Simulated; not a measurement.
# Simulated XPS, UPS and emission spectra of Tc, part 2 of 2

What would valence photoemission of Tc look like, and what sets its shape?

DFT, r2SCAN, plane-wave PAW, default files, scalar-relativistic (the session's first sound run).

So far. Step 2 (Self-consistent run, DOS and bands): At the Fermi level the DOS is 3.12 states/eV a cell, and on the broadened curves Tc 4d holds 90 % of the total there.

**4. With PBEsol**

This step: DFT, PBEsol, plane-wave PAW, default files, scalar-relativistic.

The run is repeated with PBEsol on the same cell, to see how much the levels hang on the functional.

The input, input.yaml:

```yaml
crystal:
  lattice:
    - [2.7393552909, 0.0, 0.0]
    - [-1.3696776454, 2.3723512719, 0.0]
    - [0.0, 0.0, 8.76968444]
  atoms:
    - { symbol: Tc, position: [0.6666666667, 0.3333333333, 0.75] }
    - { symbol: Tc, position: [0.0, 0.0, 0.5] }
    - { symbol: Tc, position: [0.3333333333, 0.6666666667, 0.25] }
    - { symbol: Tc, position: [0.0, 0.0, 0.0] }
kpoints:
  mp_grid: { grid: [18, 18, 4] }
  band_path:
    path:
      - [[0.0, 0.0, 0.0], [0.5, 0.0, 0.0], [0.333333, 0.333333, 0.0], [0.0, 0.0, 0.0], [0.0, 0.0, 0.5], [0.5, 0.0, 0.5], [0.333333, 0.333333, 0.5], [0.0, 0.0, 0.5]]
      - [[0.5, 0.0, 0.5], [0.5, 0.0, 0.0]]
      - [[0.333333, 0.333333, 0.5], [0.333333, 0.333333, 0.0]]
    npoints: 10
scf:
  occupations: { method: fermi_dirac, width: 0.05 }
  n_extra_bands: 12
hamiltonian:
  xc: pbesol
  pseudopotentials: { kind: paw }
output:
  forces: true
  stress: true
  dos:
    projected: true
    de: 0.05
    e_range: [-28, 12]
    nscf_kmesh: { grid: [24, 24, 8] }
  fatbands: true
```

Launch:

```bash
$ dft run input.yaml --threads 2 --pin off --max-ram 4096MiB --backend cpu --events-out ev --progress --plain --runs-dir out
```

The job ended after 31 s (2 threads of Arm Neoverse V2, shared host; peak memory 0.62 GiB).

This step gave:

```
free energy                                    : -21350.7140 eV
energy at zero smearing                        : -21350.6988 eV
smearing term TS                               : 0.03043 eV
Fermi energy                                   : 22.42 eV
pressure                                       : -5.220 GPa
share of occupied states in no projected shell : 0.0172 of the occupied states in the window
DOS at the Fermi level                         : 3.310 states/eV/cell
```

Electronic bands along the path, in eV, zero at the Fermi level; # counts the bands kept:

```tsv
point	#11	#12	#13	#14	#15	#16	#17	#18
Γ	-1.54	-1.28	-1.28	-1.18	-1.18	0.25	0.25	0.98
halfway	-1.39	-1.28	-0.51	-0.50	-0.29	0.31	0.43	0.56
M	-0.63	0.04	0.05	2.01	2.90	2.93	3.04	3.10
halfway	-0.93	-0.62	0.19	0.42	0.70	2.27	2.32	2.52
K	-1.89	-1.85	-0.14	-0.14	1.24	1.24	2.28	2.37
halfway	-1.57	-1.15	-1.06	-0.47	-0.09	1.03	1.22	1.36
Γ	-1.54	-1.28	-1.28	-1.18	-1.18	0.25	0.25	0.98
halfway	-1.39	-1.39	-1.30	-1.30	-1.25	0.41	0.41	0.93
A	-1.50	-1.50	-1.50	-1.50	-0.06	-0.06	0.71	0.71
halfway	-1.08	-1.08	-0.87	-0.87	0.10	0.10	0.93	0.93
L	-0.09	-0.09	0.58	0.58	2.06	2.06	2.95	2.95
halfway	-0.90	-0.90	-0.18	-0.18	1.55	1.55	2.60	2.60
H	-1.92	-1.92	-0.12	-0.12	0.79	0.79	2.44	2.44
halfway	-1.41	-1.41	-0.63	-0.63	0.14	0.14	1.13	1.13
A	-1.50	-1.50	-1.50	-1.50	-0.06	-0.06	0.71	0.71
jump to L	-0.09	-0.09	0.58	0.58	2.06	2.06	2.95	2.95
halfway	-0.82	-0.56	1.05	1.14	1.89	2.79	2.91	3.03
M	-0.63	0.04	0.05	2.01	2.90	2.93	3.04	3.10
jump to H	-1.92	-1.92	-0.12	-0.12	0.79	0.79	2.44	2.44
halfway	-1.92	-1.87	-0.13	-0.13	0.99	0.99	2.33	2.52
K	-1.89	-1.85	-0.14	-0.14	1.24	1.24	2.28	2.37
```

Of the projections kept (Tc s, Tc d, not projected), the largest for each band there; the rest of the weight can lie on other orbitals:

```tsv
point	#11	#12	#13	#14	#15	#16	#17	#18
Γ	Tc d 1.00	Tc d 1.00	Tc d 1.00	Tc d 1.00	Tc d 1.00	Tc d 1.00	Tc d 1.00	Tc d 0.99
M	Tc d 0.89	Tc d 0.99	Tc d 0.99	not projected 0.93	Tc d 1.00	Tc d 1.00	not projected 0.99	Tc d 1.00
K	Tc d 0.93	Tc d 0.92	Tc d 0.98	Tc d 0.98	Tc d 0.99	Tc d 0.99	Tc d 1.00	Tc d 0.99
Γ	Tc d 1.00	Tc d 1.00	Tc d 1.00	Tc d 1.00	Tc d 1.00	Tc d 1.00	Tc d 1.00	Tc d 0.99
A	Tc d 1.00	Tc d 1.00	Tc d 1.00	Tc d 1.00	Tc s 0.62	Tc s 0.62	Tc d 1.00	Tc d 1.00
L	Tc d 0.62	Tc d 0.62	Tc d 0.78	Tc d 0.78	Tc d 0.99	Tc d 0.99	Tc d 1.00	Tc d 1.00
```

Maxima picked by a test of local sharpness, so broad peaks and shoulders can be missing; peaks within 0.45 eV of a curve's cut are left out. Valence peaks, by row:

```tsv
photon energy (eV)	binding energy (eV)	height (% of the maximum within 13 eV)	main shell	its share (%)
21.2	4.35	84.13	Tc 4d	99.65
21.2	1.85	97.81	Tc 4d	99.67
21.2	1.2	100	Tc 4d	99.66
60	4.35	84.85	Tc 4d	98.55
60	1.85	97.78	Tc 4d	99.44
60	1.2	100	Tc 4d	99.4
1487	4.35	86.69	Tc 4d	94.64
1487	1.85	97.69	Tc 4d	97.65
1487	1.2	100	Tc 4d	97.53
5950	4.55	100	Tc 4d	64.15
5950	1.15	94.3	Tc 4d	83.06
8048	4.65	100	Tc 5s	50.89
8048	1.15	82.81	Tc 4d	73.98
```

Spectra as before, but with a recipe of its own (widths, and in some runs the light), which changes peak heights and what is resolved: Gaussian 0.6 eV, Lorentzian 0.2 eV plus 0.05 times the binding energy, linear light, analyser at 0°, Fermi edge at 77 K; some photon energies differ too.

Side by side:

```tsv
quantity	this run	base run	difference
DOS at the Fermi level (states/eV/cell)	3.3104	3.1212	0.189
```

**5. With LDA**

This step: DFT, LDA, plane-wave PAW, default files, scalar-relativistic.

The run is repeated with LDA on the same cell, to see how much the levels hang on the functional.

Changes to input.yaml since step 4:

```diff
@@ -22,3 +22,3 @@
 hamiltonian:
-  xc: pbesol
+  xc: lda
   pseudopotentials: { kind: paw }
```

Elapsed: 31 s, on 2 threads; peak memory 0.61 GiB; 62 s of CPU time.

Numbers from this step:

```yaml
free_energy: -21125.0533 eV
energy_at_zero_smearing: -21125.0378 eV
smearing_term_ts: 0.03081 eV
fermi_energy: 22.27 eV
pressure: -10.59 GPa
share_of_occupied_states_in_no_projected_shell: 0.0168 of the occupied states in the window
dos_at_the_fermi_level: 3.317 states/eV/cell
```

Electronic bands along the path, in eV, zero at the Fermi level; # counts the bands kept:

```tsv
point	#11	#12	#13	#14	#15	#16	#17	#18
Γ	-1.54	-1.29	-1.29	-1.18	-1.18	0.24	0.24	0.97
halfway	-1.40	-1.29	-0.51	-0.51	-0.29	0.30	0.42	0.56
M	-0.63	0.04	0.05	2.06	2.89	2.93	3.08	3.09
halfway	-0.91	-0.62	0.21	0.41	0.70	2.27	2.32	2.52
K	-1.87	-1.83	-0.14	-0.14	1.23	1.23	2.27	2.37
halfway	-1.57	-1.15	-1.06	-0.47	-0.09	1.03	1.21	1.36
Γ	-1.54	-1.29	-1.29	-1.18	-1.18	0.24	0.24	0.97
halfway	-1.40	-1.40	-1.30	-1.30	-1.23	0.40	0.40	0.92
A	-1.50	-1.50	-1.50	-1.50	-0.03	-0.03	0.70	0.70
halfway	-1.08	-1.08	-0.87	-0.87	0.10	0.10	0.93	0.93
L	-0.07	-0.07	0.60	0.60	2.06	2.06	2.95	2.95
halfway	-0.89	-0.89	-0.17	-0.17	1.54	1.54	2.59	2.59
H	-1.91	-1.91	-0.13	-0.13	0.78	0.78	2.44	2.44
halfway	-1.41	-1.41	-0.63	-0.63	0.14	0.14	1.12	1.12
A	-1.50	-1.50	-1.50	-1.50	-0.03	-0.03	0.70	0.70
jump to L	-0.07	-0.07	0.60	0.60	2.06	2.06	2.95	2.95
halfway	-0.81	-0.56	1.05	1.17	1.91	2.78	2.91	3.03
M	-0.63	0.04	0.05	2.06	2.89	2.93	3.08	3.09
jump to H	-1.91	-1.91	-0.13	-0.13	0.78	0.78	2.44	2.44
halfway	-1.90	-1.85	-0.13	-0.13	0.98	0.98	2.33	2.52
K	-1.87	-1.83	-0.14	-0.14	1.23	1.23	2.27	2.37
```

Of the projections kept (Tc s, Tc d, not projected), the largest for each band there; the rest of the weight can lie on other orbitals:

```tsv
point	#11	#12	#13	#14	#15	#16	#17	#18
Γ	Tc d 1.00	Tc d 1.00	Tc d 1.00	Tc d 1.00	Tc d 1.00	Tc d 1.00	Tc d 1.00	Tc d 0.99
M	Tc d 0.89	Tc d 0.99	Tc d 0.99	not projected 0.94	Tc d 1.00	Tc d 1.00	not projected 0.99	Tc d 1.00
K	Tc d 0.94	Tc d 0.92	Tc d 0.98	Tc d 0.98	Tc d 0.99	Tc d 0.99	Tc d 1.00	Tc d 0.99
Γ	Tc d 1.00	Tc d 1.00	Tc d 1.00	Tc d 1.00	Tc d 1.00	Tc d 1.00	Tc d 1.00	Tc d 0.99
A	Tc d 1.00	Tc d 1.00	Tc d 1.00	Tc d 1.00	Tc s 0.63	Tc s 0.63	Tc d 1.00	Tc d 1.00
L	Tc d 0.62	Tc d 0.62	Tc d 0.78	Tc d 0.78	Tc d 0.99	Tc d 0.99	Tc d 1.00	Tc d 1.00
```

This run's widths, added to any smearing of the DOS itself: Gaussian 0.3 eV, Lorentzian 0.05 eV plus 0.05 an eV of depth. Table of intensity by binding energy, zero at the Fermi level; values in % of the maximum within 13 eV:

```tsv
binding energy (eV)	21.2 eV	60 eV	1486.7 eV	5950 eV
-1.0	1.20	1.21	1.21	1.26
-0.5	2.23	2.23	2.24	2.30
0.0	31.4	31.4	31.5	31.8
0.5	81.4	81.4	81.7	82.9
1.0	95.2	95.3	95.3	95.9
1.5	86.3	86.4	86.4	86.7
2.0	96.1	96.1	96.0	95.5
2.5	77.7	77.7	77.7	78.1
3.0	67.8	67.8	68.0	68.9
3.5	63.2	63.3	63.4	64.3
4.0	74.9	75.2	75.8	80.4
4.5	81.8	82.4	83.8	93.7
5.0	59.6	60.5	62.6	77.7
5.5	28.0	28.7	30.2	41.6
6.0	6.61	7.06	8.03	15.2
6.5	2.69	3.00	3.66	8.53
7.0	1.57	1.75	2.15	5.06
7.5	1.05	1.12	1.26	2.30
8.0	0.771	0.795	0.845	1.22
8.5	0.594	0.608	0.637	0.850
```

Spectra as before, but with a recipe of its own (widths, and in some runs the light), which changes peak heights and what is resolved: Gaussian 0.3 eV, Lorentzian 0.05 eV plus 0.05 times the binding energy, unpolarised light, analyser at 45°, Fermi edge at 77 K; some photon energies differ too.

The two runs compared:

```tsv
quantity	this run	base run	difference
DOS at the Fermi level (states/eV/cell)	3.3174	3.1212	0.196
```

**6. Other settings: kpoints.mp_grid.grid = [22, 22, 5]**

This step: DFT, r2SCAN, plane-wave PAW, default files, scalar-relativistic; changed: kpoints.mp_grid.grid = [22, 22, 5].

Some settings are changed to see whether the read-outs move.

input.yaml, the sections that differ from step 5:

```yaml
kpoints:
  mp_grid: { grid: [22, 22, 5] }
hamiltonian:
  xc: r2scan
  pseudopotentials: { kind: paw }
output:
  forces: true
  stress: true
  dos:
    projected: true
    de: 0.05
    e_range: [-28, 12]
    nscf_kmesh: { grid: [24, 24, 8] }
# crystal, scf: as in step 5
```

The job ended after 47 s (2 threads; peak memory 0.69 GiB; 94 s of CPU time).

Numbers from this step:

```
free energy                                    : -21638.4032 eV
energy at zero smearing                        : -21638.3888 eV
smearing term TS                               : 0.02873 eV
Fermi energy                                   : 22.48 eV
pressure                                       : -0.7920 GPa
share of occupied states in no projected shell : 0.0173 of the occupied states in the window
DOS at the Fermi level                         : 3.117 states/eV/cell
```

The DOS has structure finer than the step of the table below, so its rows give means over 1 eV, whole bins alone (the curve runs from -9.28 to 9.93 eV). Peaks (eV: height): total -4.8: 6.79, -4.5: 6.24, -2.1: 7.60, -1.4: 6.70; Tc 4d -4.8: 5.79, -2.1: 7.03, -1.4: 6.22, 3.0: 5.97; Tc 5s -5.3: 1.17, -0.8: 0.353, 6.1: 0.385; Tc 5p* -2.0: 0.234, -0.6: 0.221, 8.9: 0.559, 9.8: 0.329.

* holds the states left over by the projection beside any projected weight of its own. DOS against E, zero at the Fermi level; means over each step; values in states/eV/cell:

```tsv
E (eV)	total	Tc 4d	Tc 5s	Tc 5p*
-8	0.0223	1.9e-5	0.0221	9.9e-5
-7	0.223	0.00371	0.216	0.00366
-6	1.36	0.794	0.552	0.0180
-5	5.30	4.24	0.989	0.0671
-4	4.31	3.86	0.366	0.0880
-3	4.06	3.69	0.258	0.114
-2	5.24	4.80	0.274	0.163
-1	5.56	5.05	0.326	0.178
0	3.55	3.20	0.204	0.155
1	3.72	3.44	0.134	0.141
2	3.59	3.39	0.111	0.0805
3	5.17	4.93	0.173	0.0619
4	1.17	0.771	0.284	0.111
5	1.00	0.444	0.353	0.205
6	0.953	0.288	0.362	0.302
7	0.914	0.188	0.321	0.405
8	0.833	0.115	0.258	0.460
9	0.733	0.0649	0.208	0.460
```

This run's widths, added to any smearing of the DOS itself: Gaussian 0.45 eV, Lorentzian 0.2 eV plus 0.03 an eV of depth. The intensity by binding energy, zero at the Fermi level; values in % of the maximum within 13 eV:

```tsv
binding energy (eV)	21.2 eV	60 eV	1486.7 eV	5950 eV
-1.0	2.81	2.81	2.83	2.65
-0.5	6.43	6.43	6.45	5.98
0.0	35.3	35.3	35.4	32.4
0.5	79.0	79.0	79.3	73.1
1.0	96.9	96.9	97.0	88.4
1.5	94.7	94.7	94.7	85.4
2.0	97.7	97.6	97.6	87.6
2.5	86.1	86.1	86.1	78.0
3.0	75.2	75.3	75.5	70.1
3.5	67.3	67.4	67.5	62.6
4.0	73.9	74.1	74.7	72.6
4.5	86.9	87.6	89.3	94.9
5.0	77.7	78.8	81.7	97.7
5.5	49.6	50.8	54.0	74.6
6.0	18.3	19.0	21.2	36.4
6.5	5.74	6.21	7.70	18.7
7.0	2.95	3.27	4.28	11.9
7.5	1.89	2.07	2.64	6.84
8.0	1.34	1.41	1.60	3.02
8.5	1.02	1.05	1.13	1.68
9.0	0.809	0.826	0.876	1.20
```

Spectra as before, but with a recipe of its own (widths, and in some runs the light), which changes peak heights and what is resolved: Gaussian 0.45 eV, Lorentzian 0.2 eV plus 0.03 times the binding energy, linear light, analyser at 10°, Fermi edge at 300 K; some photon energies differ too.

Side by side:

```tsv
quantity	this run	base run	difference
DOS at the Fermi level (states/eV/cell)	3.117	3.1212	-0.00420
```

The free energy moves by 1.1 meV an atom against the base run, the DOS at the Fermi level from 3.12 to 3.12 states/eV.

**7. Other settings**

This step: DFT, r2SCAN, plane-wave PAW, default files, scalar-relativistic; changed: kpoints.mp_grid.grid = [12, 12, 3].

Other settings are tried.

Changes to input.yaml since step 6:

```diff
@@ -11,3 +11,3 @@
 kpoints:
-  mp_grid: { grid: [22, 22, 5] }
+  mp_grid: { grid: [12, 12, 3] }
 scf:
```

Run time: 28 s. Hardware: 2 threads; peak memory 0.66 GiB.

Residual by cycle:

cycle, log10 residual and a bar from the least value:
```
        1        0.3 ##############################
        2       -0.4 ############################
        3       -1.3 #########################
        4       -1.4 #########################
        5       -2.2 ######################
        6       -3.5 ##################
        7       -4.8 ##############
        8       -7.0 #######
        9       -9.0
```

The setting was moved on purpose (kpoints.mp_grid.grid = [12, 12, 3]), yet the run converged, and its energy lies within 1 meV an atom of the base run's, at the same geometry.

The two runs compared:

```tsv
quantity	this run	sound run	difference
free energy (eV)	-21638.40	-21638.40	-0.00249
energy at zero smearing (eV)	-21638.39	-21638.38	-0.00389
smearing term TS (eV)	0.025929	0.028717	-0.00279
Fermi energy (eV)	22.501	22.484	0.0171
gap by band count (eV)	-3.2831	-3.3852	0.102
pressure (GPa)	-0.94639	-0.76660	-0.180
DOS at the Fermi level (states/eV/cell)	3.1182	3.1212	-0.00300
```

The two runs differ clearly in the pressure: -0.946 GPa against -0.767 GPa.

**8. What came out**

* least gap on the mesh and the path: under 0.05 eV or none
* strongest listed peak within 13 eV of the zero, at 1486.7 eV: 2.0 eV binding, mostly Tc 4d
* strongest listed peak within 13 eV of the zero, at 21.2 eV: 2.0 eV binding, mostly Tc 4d
* Tc 4d centre of the filled part: -2.79 eV (6.0 states an atom)
* r²SCAN (48 s on 2 threads): no clear gap, highest Al Kα peak within 13 eV at 2.0 eV (Tc 4d)
* spin–orbit (9.4 min on 2 threads): no clear gap, highest Al Kα peak within 13 eV at 1.2 eV (Tc 4d)
* PBEsol (31 s on 2 threads): no clear gap, highest Al Kα peak within 13 eV at 1.2 eV (Tc 4d)
* LDA (31 s on 2 threads): no clear gap, highest Al Kα peak within 13 eV at 1.2 eV (Tc 4d)
* other settings (47 s on 2 threads): no clear gap, highest Al Kα peak within 13 eV at 1.2 eV (Tc 4d)

What this shows: Tc is without a gap at the base level, and its valence spectrum changes with photon energy as the shells' cross sections do. At 21.2 eV the valence spectrum has its highest listed peaks within 8.85 eV at 1.2 eV (Tc 4d), 2.0 eV (Tc 4d), 2.5 eV (Tc 4d), 4.5 eV (Tc 4d) and 4.8 eV (Tc 4d). At 1486.7 eV the valence spectrum has its highest listed peaks within 8.85 eV at 1.2 eV (Tc 4d), 2.0 eV (Tc 4d), 2.5 eV (Tc 4d), 4.5 eV (Tc 4d) and 4.8 eV (Tc 4d). The shell named is the one with most of the intensity, cross sections included, not always the one with most states there. In the main run, from 1486.7 eV towards hard X-rays the Tc 5s share grows by 23 points, as its cross section falls more slowly with photon energy than those of the shells it gains on. At 21.2 eV the area is led by Tc 4d (100 %), at 8047.8 eV by Tc 4d (73 %). These are Kohn–Sham levels; self-energy shifts and satellites are missing. Each run has its own recipe for the spectra (widths, photon energies, in some runs the light), so peak heights and places can differ between runs for that reason too. The structure comes from a computed Materials Project entry, not from a measurement.

[Logs are printed without paths, hosts, clocks, repeated set-up lines and the standing remarks that a program may print on its own settings, such as how far it seeks lower states.]

[Hosts, paths, dates, database ids (printed as entryN), source tags and the programs' standing remarks are cut or masked in the printed files.]

[Maps of the electrostatic potential energy from the program leave out the sawtooth potential of an applied field or a dipole correction, so their vacuum need not be flat; work functions include it.]

[Peak lists hold at most the 14 tallest peaks of each spectrum; further lines can be left out.]
